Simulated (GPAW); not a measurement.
# Angle-resolved view of monolayer T-PtSe2, part 3 of 3

Wanted: the bands by layer, the work function or ionisation potential, and valence spectra of monolayer T-PtSe2. Spin–orbit coupling is left out of the bands unless a step names it.

What experiments report for this system:
- Band energy, conduction band minimum above the Fermi level, 1 ML: 0.24 eV (scanning tunnelling spectroscopy; MBE-grown monolayer islands on bilayer graphene; relative to Fermi level, set by substrate work function and charge transfer from graphene; average over islands). “Atomic-layer controlled THz Spintronic emission from Epitaxially grown Two dimensional PtSe2/ferromagnet heterostructures”, 2023, arxiv:2305.06895.
- Band energy, valence band maximum of the first layer, energy below the Fermi level: 1.47 eV (scanning tunnelling spectroscopy; MBE-grown first layer on HOPG; 77 K; Relative to the Fermi level, which depends on substrate and doping; not an intrinsic band energy). “Precise Layer-Dependent Electronic Structure of MBE-Grown PtSe2”, 2021, arxiv:2105.03334.
- Work function, average local work function of 1T domains: 4.94 eV (STM I(z) spectroscopy; 1T domains in patterned 1H/1T monolayer on Pt(111); Local work function from STM I(z) spectra, averaged over 1T domains of a patterned 1H/1T film on Pt(111), not a free-standing monolayer.). “Intrinsically patterned two-dimensional materials for selective adsorption of molecules and nanoclusters”, 2020, arxiv:2004.02433.

GPAW 26.7.0; DFT, PBEsol, PAW datasets of GPAW, plane waves, scalar-relativistic.

So far, gap on the k-mesh (eV): step 3 (relaxation) 1.66.

## 4. Layer-resolved bands, DOS and potential

The main run: bands along the zone's path, the DOS and the planar potential.

run.py reads:

```python
import json
import numpy as np
from ase import Atoms
from ase.parallel import paropen
from gpaw import GPAW, PW, FermiDirac, Mixer, MixerDif, setup_paths

setup_paths.insert(0, '.')
atoms = Atoms(['Se', 'Pt', 'Se'],
              cell=[[3.724, 0.0, 0.0], [-1.862, 3.225079, 0.0], [0.0, 0.0, 17.531]],
              scaled_positions=[[0.333332, 0.666665, 0.57302], [0.0, 0.0, 0.5], [0.666668, 0.333335, 0.42698]],
              pbc=(True, True, True))
params = dict(mode=PW(420),
              xc='PBEsol',
              kpts={'size': (12, 12, 1), 'gamma': True},
              occupations=FermiDirac(0.02),
              nbands=-8,
              maxiter=200,
              txt='gs.txt',
              mixer=Mixer(0.05, 8, 80))
atoms.calc = calc = GPAW(**params)
atoms.get_potential_energy()
ef = calc.get_fermi_level()
nk, ns = len(calc.get_ibz_k_points()), calc.get_number_of_spins()
out = dict(free=atoms.get_potential_energy(force_consistent=True), ef=ef, nel=calc.get_number_of_electrons(), cell=atoms.cell[:], frac=atoms.get_scaled_positions(wrap=False),
           eig=[[calc.get_eigenvalues(k, s) for k in range(nk)] for s in range(ns)], forces=atoms.get_forces(apply_constraint=False))
out['v'] = calc.get_electrostatic_potential().mean(axis=(0, 1))
out['site_potential'] = calc.get_atomic_electrostatic_potentials()
dos = calc.dos(shift_fermi_level=False)
e = ef + np.arange(-30, 12, 0.05)
out['e'], out['dos'] = e - ef, dos.raw_dos(e, width=0.12)
kpts = [[0.333333, 0.333333, 0.0], [0.316667, 0.316667, 0.0], [0.3, 0.3, 0.0], [0.283333, 0.283333, 0.0], ..., [0.35, 0.3, 0.0]]  # list cut here
bands = calc.fixed_density(kpts=kpts, symmetry='off', txt='bands.txt', convergence={'bands': -2})
out['band_e'] = [[bands.get_eigenvalues(k, s) for k in range(len(kpts))] for s in range(ns)]
bands.write('bands.gpw', mode='all')
with paropen('out.json', 'w') as f:
    json.dump(out, f, default=lambda a: a.tolist())
```

Launch:

```sh
gpaw-setup -f PBEsol Se > setup.log
gpaw-setup -f PBEsol Pt > setup.log
OMP_NUM_THREADS=1 mpirun -n 4 gpaw python run.py > run.log
```

Numbers of over 12 decimals in the logs are rounded to 6 here.

The program printed:

```text
__  _  _
 | _ |_)|_||  |
 |__||  | ||/\| - 26.7.0

units:  Angstrom and eV
cores:  4
OpenMP: True

Versions:

Paths:

Git-hashes:

OMP_NUM_THREADS: 1

Environment variables:
  GPAW_CPUPY:          False
  GPAW_DEBUG:          False
  GPAW_MPI_BACKEND:    cgpaw
  GPAW_MPI_OPTIONS:    None
  GPAW_NO_C_EXTENSION: False
  GPAW_NO_GPU_MPI:     False
  GPAW_TRACE:          False
  GPAW_USE_GPUS:       False

Input parameters:
  mode=PW(ecut=420.0),
  kpts=MonkhorstPack(size=(12, 12, 1), gamma=True),
  maxiter=200,
  mixer=Pulay(name='pulay', nmaxold=8, beta=0.05, weight=80, sigma=0.015, g_ss=None),
  nbands=-8,
  occupations=Occupations(name='fermi-dirac', width=0.02, fixmagmom=False),
  xc=XC(name='PBEsol')

Diagonalizing LCAO Hamiltonian
Converting LCAO to pw mode

        Se

       Pt
            Se

Atoms  # Å, Bohr magnetons
|   | symbol |         x |        y |         z |    initial magnetic moments |
|---|--------|-----------|----------|-----------|-----------------------------|
| 0 |     Se | -0.000002 | 2.150047 | 10.045614 | ( 0.0000,  0.0000,  0.0000) |
| 1 |     Pt |  0.000000 | 0.000000 |  8.765500 | ( 0.0000,  0.0000,  0.0000) |
| 2 |     Se |  1.862002 | 1.075032 |  7.485386 | ( 0.0000,  0.0000,  0.0000) |

Unit cell  # Å
| periodic |         x |        y |         z |   lengths |     angles |
|----------|-----------|----------|-----------|-----------|------------|
|      yes |  3.724000 | 0.000000 |  0.000000 |  3.724000 |  90.000000 |
|      yes | -1.862000 | 3.225079 |  0.000000 |  3.724000 |  90.000000 |
|      yes |  0.000000 | 0.000000 | 17.531000 | 17.531000 | 119.999997 |

Number of symmetries: 2
Symmetry operations  # r_c * U_cc + t_c -> r_c
|   | kind |            matrix            |
|---|------|------------------------------|
| 0 |  E   |  1, 0, 0,  0, 1, 0,  0, 0, 1 |
| 1 |  i   | -1, 0, 0,  0,-1, 0,  0, 0,-1 |

BZ-sampling:
  Number of BZ points: 144
  Number of IBZ points: 74

  Monkhorst-Pack size: [12, 12, 1]
  Monkhorst-Pack shift: [0.041667, 0.041667, 0.0]

K-points  # in reciprocal-cell coordinates
|     |                                coordinates |     weight |
|-----|--------------------------------------------|------------|
|   0 | ( -0.00000000,  -0.00000000,   0.00000000) | 0.00694444 |
|   1 | ( -0.00000000,   0.08333333,   0.00000000) | 0.01388889 |
|   2 | ( -0.00000000,   0.16666667,   0.00000000) | 0.01388889 |
|   3 | ( -0.00000000,   0.25000000,   0.00000000) | 0.01388889 |
|   4 | ( -0.00000000,   0.33333333,   0.00000000) | 0.01388889 |
|   5 | ( -0.00000000,   0.41666667,   0.00000000) | 0.01388889 |
|   6 | ( -0.00000000,   0.50000000,   0.00000000) | 0.00694444 |
|   7 | (  0.08333333,  -0.41666667,   0.00000000) | 0.01388889 |
|   8 | (  0.08333333,  -0.33333333,   0.00000000) | 0.01388889 |
|   9 | (  0.08333333,  -0.25000000,   0.00000000) | 0.01388889 |
| ... |                                            |            |
|  73 | (  0.50000000,   0.50000000,   0.00000000) | 0.00694444 |

Plane wave coefficients: 4130
Cutoff: 420.0 eV

Spin-components: 1 (collinear spins)
Bands:           22
Projectors:      16
Spin-degeneracy: 2
Datatype:        complex128

  Storage: CPU
  Wave functions: 107_500_096 bytes (26_875_024 per core)
  Projectors: 112_386_464 bytes (28_096_616 per core)

Parallelization:
  kpt:    4
  domain: 1
  band:   1

Density:
  Valence electrons: 28.0
  Components: 1
  Grid points: [18 18 84]
  Charge: 0.0  # |e|

Potential:
  Grid points: [18 18 84]

species:
  Se:
    name:    Selenium
    Z:       34.0
    valence: 6
    core:    28
    charge:  0.0  # [|e|]
    compensation charges:
      type: gauss
      rc: 0.27  # [Å]
      lmax: 2
    cutoffs:
      filter: 1.77  # [Å]
      core: 2.67  # [Å]
    projectors
    | kind |    occ | energy [eV] | rcut [Å] |
    |------|--------|-------------|----------|
    |   4s |  2.000 |     -17.281 |    0.847 |
    |   4p |  4.000 |      -6.511 |    1.005 |
    |    s |        |       9.930 |    0.847 |
    |    p |        |      20.700 |    1.005 |
    |    d |        |       0.000 |    0.847 |

    Using partial waves for Se as LCAO basis

  Pt:
    name:    Platinum
    Z:       78.0
    valence: 16
    core:    62
    charge:  0.0  # [|e|]
    compensation charges:
      type: gauss
      rc: 0.41  # [Å]
      lmax: 2
    cutoffs:
      filter: 2.26  # [Å]
      core: 2.26  # [Å]
    projectors
    | kind |    occ | energy [eV] | rcut [Å] |
    |------|--------|-------------|----------|
    |   6s |  1.000 |      -5.666 |    1.307 |
    |   5p |  6.000 |     -56.073 |    1.371 |
    |   6p |  0.000 |      -0.783 |    1.371 |
    |   5d |  9.000 |      -6.179 |    1.307 |
    |    s |        |      21.545 |    1.307 |
    |    d |        |      21.032 |    1.307 |

    Using partial waves for Pt as LCAO basis

Reference energy: -632352.254211  # eV

eigensolver:
  PPCG
  Converge bands: occupied
  niter=2

density mixing:
  Pulay-Mixer
  Linear mixing parameters: 0.05
  Old densities: 8
  Fourier metric: weight=80, sigma=0.015

occupation numbers:
  Fermi-Dirac:
    width: 0.0200  # eV

poisson solver:
  ecut: 3360.0  # eV

xc functional:
  name: PBEsol with 2 nearest neighbor stencil

Initialization done in: 2.734 s

convergence criteria:
- Maximum [total energy] change in last 3 cyles: 0.0005 eV / valence electron
- Maximum integral of absolute [dens]ity change: 0.0001 electrons / valence electron
- Maximum integral of absolute [eigenst]ate change: 4e-08 eV^2 / valence electron
maximum number of iterations: 200

SCF iterations
|iter     |     time |      energy | eigst |  dens |
|---------|----------|-------------|-------|-------|
|iter:   1|       0s |  -17.041238 | +0.16 |       |
|iter:   2|       3s |  -16.677434 | -1.53 | -1.10 |
|iter:   3|       5s |  -16.135088 | -1.22 | -1.17 |
|iter:   4|       8s |  -16.052560 | -2.46 | -1.43 |
|iter:   5|      11s |  -16.029044 | -3.10 | -1.65 |
|iter:   6|      14s |  -16.017028 | -3.00 | -1.95 |
|iter:   7|      17s |  -16.016664c| -3.68 | -2.60 |
|iter:   8|      20s |  -16.016585c| -4.24 | -2.75 |
|iter:   9|      22s |  -16.016571c| -4.79 | -3.29 |
|iter:  10|      25s |  -16.016594c| -5.34 | -3.52 |
|iter:  11|      28s |  -16.016600c| -5.57 | -3.79 |
|iter:  12|      31s |  -16.016600c| -6.32 | -4.50c|
|iter:  13|      34s |  -16.016602c| -6.32 | -4.48c|
|iter:  14|      36s |  -16.016602c| -6.88 | -5.12c|
|iter:  15|      39s |  -16.016602c| -7.43c| -5.16c|

Converged in 15 steps
SCF loop duration: 42.087 s (2.806 s/step)
Energy contributions relative to reference atoms: (reference = -632352.254211)

Energy contributions:
  Kinetic:           1.027311
  Coulomb:          -3.606317
  Zero:             -0.624069
  External:          0.000000
  Xc:              -12.813527
  Entropy:          -0.000000
  Spinorbit:         0.000000
  ----------------------------
  Free energy:     -16.016602
  Extrapolated:    -16.016602

dipole moment: (-6.433557, -11.143249, 0.000133)  # |e|*Ang

Fermi level: -1.369
Eigenvalues  # (at kpt = [-0.000, -0.000, 0.000])
| band index |      eig [eV] | occ [0-2] |
|------------|---------------|-----------|
|          0 |       -54.859 |     2.000 |
|        ... |               |           |
|          6 |        -7.298 |     2.000 |
|          7 |        -7.156 |     2.000 |
|          8 |        -4.965 |     2.000 |
|          9 |        -4.965 |     2.000 |
|         10 |        -3.204 |     2.000 |
|         11 |        -2.610 |     2.000 |
|         12 |        -2.064 |     2.000 |
|         13 |        -2.064 |     2.000 |
|         14 |         1.011 |     0.000 |
|         15 |         1.011 |     0.000 |
|         16 |         2.603 |     0.000 |
|         17 |         3.221 |     0.000 |
|         18 |         3.665 |     0.000 |
|         19 |         3.729 |     0.000 |
|         20 |         5.094 |     0.000 |
|         21 |         5.682 |     0.000 |

Gap: 1.383 eV
Transition (v -> c):
  (s=0, k=20, n=13, [0.17, -0.33, 0.00]) -> (s=0, k=36, n=14, [0.25, -0.00, 0.00])
Direct/indirect transitions are different
Direct gap: 1.542 eV
Transition at: (s=0, k=36, n=13, [0.25, -0.00, 0.00])

Forces  # eV/Ang
|        x |        y |        z |
|----------|----------|----------|
|  0.00002 | -0.00001 |  0.03454 |  # Se   0
|  0.00000 |  0.00000 |  0.00000 |  # Pt   1
| -0.00002 |  0.00001 | -0.03454 |  # Se   2

Force computation time: 0.185  # s
```

Elapsed: 77 s, on 4 MPI ranks of Intel Xeon Platinum 8259CL at 2.50GHz (Skylake/Cascade Lake), shared host.

This step gave:

```
Fermi energy                                                        : -1.369 eV
gap on the k-mesh                                                   : 1.383 eV
ionisation potential, upper face                                    : 5.738 eV
upper vacuum level less the lowest empty level (Kohn–Sham affinity) : 4.394 eV
ionisation potential, lower face                                    : 5.738 eV
gap on the path                                                     : 1.344 eV
```

A(k,E), total over k along the path and E. Zero: valence-band maximum.

Ten even steps from '0' (0.04 eV⁻¹) to '9' (3.60 eV⁻¹), each cell a mean:
```
000000000244444310133222320000
000000000002321000000111100000
000000000000000000000000000000
000000000002321000000000000000
000000001345455333333344420000
233333233320002211112333356432
543334543100000132231000001345
000000000000000012100000000000
000000011111111110000000000000
000133458987778996410000000000
233212563234444225764100001222
553346200013432000155543466556
113541012321012321014566521111
556443332100000123334689976655
321111111356666432234432342233
766443466421112453222222236677
123455421000000013443356665321
234444543211111234566543322442
864567778999999987642111122358
233211011122222111123210012332
000000000000000000000133332000
000000000000000000000000000000
```
Columns: k along the path (Å⁻¹) from 0 to 2.66; rows upwards: E (eV) from -7.04 to 5.25.

A(k,E), top over k along the path and E. Zero: valence-band maximum.

Ten even steps from '0' (0.003 eV⁻¹) to '9' (0.420 eV⁻¹), each cell a mean:
```
000000001698779721244333431000
000000000025762100001222100000
000000000000100000000000000000
000000000001221000000000000000
000000000234343222222344421000
334443233220002200113443466543
654444543100000132342000001456
000000000000000012100000000000
000000111100000111000000000000
000134569974446997510000000000
233312553356765324554200001222
543345200014442000133454566655
112431001221002210013334311111
222101111000000011112333212222
110000000000000000000100121111
665321111000000000001211124566
112232110000000001232234443211
011122333110000123322211100110
211123223444444432210000000112
001000000000000000011000000110
000000000000000000000011100000
000000000000000000000000000000
```
Columns: k along the path (Å⁻¹) from 0 to 2.66; rows upwards: E (eV) from -7.04 to 5.25.

A(k,E), middle over k along the path and E. Zero: valence-band maximum.

Values in eV⁻¹, 12 rows by 16 columns, each cell a mean:
```
0.01 0.01 0.01 0.01 0.02 0.09 0.21 0.14 0.05 0.06 0.21 0.24 0.24 0.20 0.03 0.01
0.01 0.01 0.01 0.01 0.01 0.03 0.06 0.04 0.02 0.02 0.02 0.04 0.04 0.03 0.02 0.01
0.06 0.13 0.12 0.05 0.11 0.20 0.22 0.22 0.14 0.12 0.13 0.25 0.34 0.31 0.15 0.06
0.38 0.29 0.29 0.33 0.22 0.08 0.02 0.04 0.16 0.22 0.27 0.16 0.07 0.10 0.28 0.38
0.05 0.05 0.06 0.09 0.10 0.08 0.07 0.08 0.09 0.10 0.05 0.03 0.03 0.03 0.04 0.04
0.27 0.30 0.27 0.50 0.57 0.49 0.44 0.46 0.53 0.58 0.38 0.14 0.06 0.08 0.19 0.25
0.56 0.48 0.53 0.24 0.11 0.18 0.19 0.19 0.15 0.12 0.41 0.57 0.56 0.58 0.54 0.58
0.62 0.74 0.64 0.43 0.27 0.34 0.58 0.47 0.28 0.35 0.49 0.99 1.41 1.20 0.78 0.62
0.85 0.68 0.54 0.56 0.71 0.70 0.54 0.61 0.72 0.62 0.58 0.44 0.42 0.56 0.74 0.85
0.48 0.59 0.69 0.77 0.65 0.42 0.31 0.35 0.55 0.78 0.73 0.61 0.53 0.49 0.53 0.48
0.49 0.43 0.47 0.50 0.67 0.94 1.07 1.02 0.79 0.55 0.45 0.30 0.15 0.21 0.37 0.49
0.04 0.04 0.03 0.03 0.04 0.05 0.05 0.05 0.04 0.04 0.04 0.13 0.26 0.21 0.08 0.04
```
Columns: k along the path (Å⁻¹) from 0 to 2.66; rows upwards: E (eV) from -7.04 to 5.25.

Peaks of A(k,E) at the labelled points: for each region the eleven nearest the zero at most, each over 6 % of that point's highest, and the highest may be left out; weight and spread sum the levels within three half widths or 0.3 eV, so near peaks share levels. Peaks of the spectral function, the first 40 of 69 rows:

| point | weight on | E (eV) | A (1/eV) | weight near the peak | rms spread of levels (eV) |
| --- | --- | --- | --- | --- | --- |
| K | total | -5.36 | 2.772 | 3 | 0.177 |
| K | total | -5 | 4.595 | 3 | 0.177 |
| K | total | -3.48 | 4.397 | 2 | 0 |
| K | total | -2.6 | 2.606 | 2 | 0.185 |
| K | total | -2.26 | 2.571 | 2 | 0.185 |
| K | total | -1 | 4.317 | 2 | 0 |
| K | total | 1.82 | 4.266 | 2 | 0 |
| K | top | -5.36 | 0.092 | 0.098 | 0.177 |
| K | top | -5 | 0.154 | 0.098 | 0.177 |
| K | top | -3.48 | 0.498 | 0.232 | 0 |
| K | top | -2.24 | 0.181 | 0.086 | 0.113 |
| K | top | -1 | 0.483 | 0.225 | 0 |
| K | top | 1.82 | 0.594 | 0.279 | 0 |
| K | middle | -5.36 | 0.913 | 1.005 | 0.176 |
| K | middle | -5 | 1.568 | 1.005 | 0.176 |
| K | middle | -3.48 | 2.171 | 0.996 | 0 |
| K | middle | -2.62 | 1.327 | 0.659 | 0.124 |
| K | middle | -1 | 1.903 | 0.887 | 0 |
| K | middle | 1.82 | 1.051 | 0.491 | 0 |
| Γ | total | -5.24 | 5.48 | 3 | 0.067 |
| Γ | total | -2.94 | 4.308 | 2 | 0 |
| Γ | total | -1.18 | 2.365 | 1 | 0 |
| Γ | total | -0.58 | 2.584 | 1 | 0 |
| Γ | total | -0.04 | 4.461 | 2 | 0 |
| Γ | total | 3.04 | 4.307 | 2 | 0 |
| Γ | total | 4.64 | 2.364 | 1 | 0 |
| Γ | total | 5.26 | 2.658 | 2 | 0.222 |
| Γ | top | -5.14 | 0.32 | 0.161 | 0.05 |
| Γ | top | -1.18 | 0.318 | 0.135 | 0 |
| Γ | top | -0.58 | 0.482 | 0.211 | 0 |
| Γ | top | -0.04 | 0.272 | 0.11 | 0 |
| Γ | top | 3.04 | 0.376 | 0.172 | 0 |
| Γ | top | 4.64 | 0.627 | 0.279 | 0 |
| Γ | top | 5.26 | 0.455 | 0.425 | 0.217 |
| Γ | middle | -5.26 | 2.867 | 1.536 | 0.063 |
| Γ | middle | -2.94 | 2.611 | 1.222 | 0 |
| Γ | middle | -1.18 | 0.419 | 0.164 | 0 |
| Γ | middle | -0.58 | 0.695 | 0.292 | 0 |
| Γ | middle | -0.04 | 0.618 | 0.262 | 0 |
| Γ | middle | 3.04 | 0.594 | 0.275 | 0 |

From the valence-band maximum. Table of planar mean, electrostatic potential by z:

| z (Å) | planar mean, electrostatic potential (eV) |
| --- | --- |
| 0 | 5.74 |
| 1 | 5.74 |
| 2 | 5.74 |
| 3 | 5.74 |
| 4 | 5.74 |
| 5 | 5.71 |
| 6 | 5.19 |
| 7 | -3.84 |
| 8 | -7.97 |
| 9 | -12.2 |
| 10 | -15.2 |
| 11 | 3.12 |
| 12 | 5.60 |
| 13 | 5.73 |
| 14 | 5.74 |
| 15 | 5.74 |
| 16 | 5.74 |
| 17 | 5.74 |

The DOS has structure finer than the step of the table below, so its rows give means over 1 eV, whole bins alone (the curve runs from -15.4 to 6.71 eV). Peaks (eV: height): -12.4: 7.15, -5.0: 6.51, -3.7: 6.10, -2.3: 7.89, -0.2: 4.30, 2.3: 4.58, 6.3: 3.48.

The DOS by E, zero at the valence-band maximum; means over each step:

| E (eV) | DOS (states/eV/cell) |
| --- | --- |
| -14 | 0.472 |
| -13 | 1.51 |
| -12 | 2.02 |
| -11 | 0 |
| -10 | 0 |
| -9 | 0 |
| -8 | 0 |
| -7 | 4.5e-5 |
| -6 | 0.946 |
| -5 | 4.19 |
| -4 | 3.05 |
| -3 | 1.97 |
| -2 | 3.09 |
| -1 | 2.83 |
| 0 | 1.93 |
| 1 | 0.182 |
| 2 | 3.03 |
| 3 | 0.784 |
| 4 | 0.00131 |
| 5 | 0.926 |
| 6 | 2.66 |

Electrostatic potential energy averaged over the atom's compensation charge by atom:

| atom | electrostatic potential energy averaged over the atom's compensation charge (eV) |
| --- | --- |
| Se1 | -184 |
| Pt2 | -94 |
| Se3 | -184 |

States with weight above 0.08 nearest the zero at K of the zone, within the window kept, -6.2 to 5.2 eV (levels that the program groups as degenerate share a row):

| E (eV) | weight, total | weight, top | weight, middle |
| --- | --- | --- | --- |
| -5.38 | 1.00 | 0.03 | 0.32 |
| -5.00 | 2.00 | 0.07 | 0.68 |
| -3.49 | 2.00 | 0.23 | 1.00 |
| -2.62 | 1.00 | 0.01 | 0.57 |
| -2.25 | 1.00 | 0.08 | 0.09 |
| -1.01 | 2.00 | 0.23 | 0.89 |
| 1.82 | 2.00 | 0.28 | 0.49 |

States with weight above 0.08 nearest the zero at Γ of the zone, within the window kept, -6.2 to 5.2 eV (levels that the program groups as degenerate share a row):

| E (eV) | weight, total | weight, top | weight, middle |
| --- | --- | --- | --- |
| -5.27 | 2.00 | 0.02 | 1.11 |
| -5.13 | 1.00 | 0.14 | 0.43 |
| -2.94 | 2.00 | 0.01 | 1.22 |
| -1.17 | 1.00 | 0.14 | 0.16 |
| -0.58 | 1.00 | 0.21 | 0.29 |
| -0.03 | 2.00 | 0.11 | 0.26 |
| 3.04 | 2.00 | 0.17 | 0.28 |
| 4.63 | 1.00 | 0.28 | 0.13 |
| 5.25 | 1.00 | 0.17 | 0.22 |

States with weight above 0.08 nearest the zero at M of the zone, within the window kept, -6.2 to 5.2 eV (levels that the program groups as degenerate share a row):

| E (eV) | weight, total | weight, top | weight, middle |
| --- | --- | --- | --- |
| -4.75 | 1.00 | 0.02 | 0.39 |
| -3.98 | 1.00 | 0.09 | 0.38 |
| -3.84 | 1.00 | 0.09 | 0.21 |
| -2.41 | 1.00 | 0.00 | 0.82 |
| -2.35 | 1.00 | 0.04 | 0.54 |
| -1.99 | 1.00 | 0.08 | 0.50 |
| -1.95 | 1.00 | 0.04 | 0.24 |
| -1.38 | 1.00 | 0.17 | 0.24 |
| 2.43 | 1.00 | 0.15 | 0.33 |
| 2.80 | 1.00 | 0.10 | 0.12 |

The largest force component on a free atom is 0.035 eV/Å, a little over the usual target of 0.03 eV/Å.

## 5. What came out

```
ionisation potential          : 5.74 eV
electron affinity (Kohn–Sham) : 4.39 eV
```

What this shows: The valence top of monolayer T-PtSe2 lies 5.74 eV below the vacuum and the lowest empty level 4.39 eV. The gap on the path is indirect, from a point between K and Γ to a point between Γ and M. No difference from the measured values is worked out, since they weren't matched one to one with these outputs. The in-plane lattice is the parent's, not this functional's own, and band edges are sensitive to such strain. Where the k-mesh misses a band edge that the path finds, ionisation potential and affinity are moved to the path's edges (step: bands). Spin–orbit coupling is left out, which matters for the heavy atoms here. The affinity uses the Kohn–Sham gap, which is too small, so the true affinity is lower and the true ionisation potential usually higher.

[Logs are printed without paths, hosts, clocks, repeated set-up lines and the standing remarks that a program may print on its own settings, such as how far it seeks lower states.]

[Hosts, paths, dates, database ids (printed as entryN), source tags and the programs' standing remarks are cut or masked in the printed files.]

[Maps of the electrostatic potential energy from the unnamed code leave out the sawtooth potential of an applied field or a dipole correction, so their vacuum need not be flat; work functions include it.]
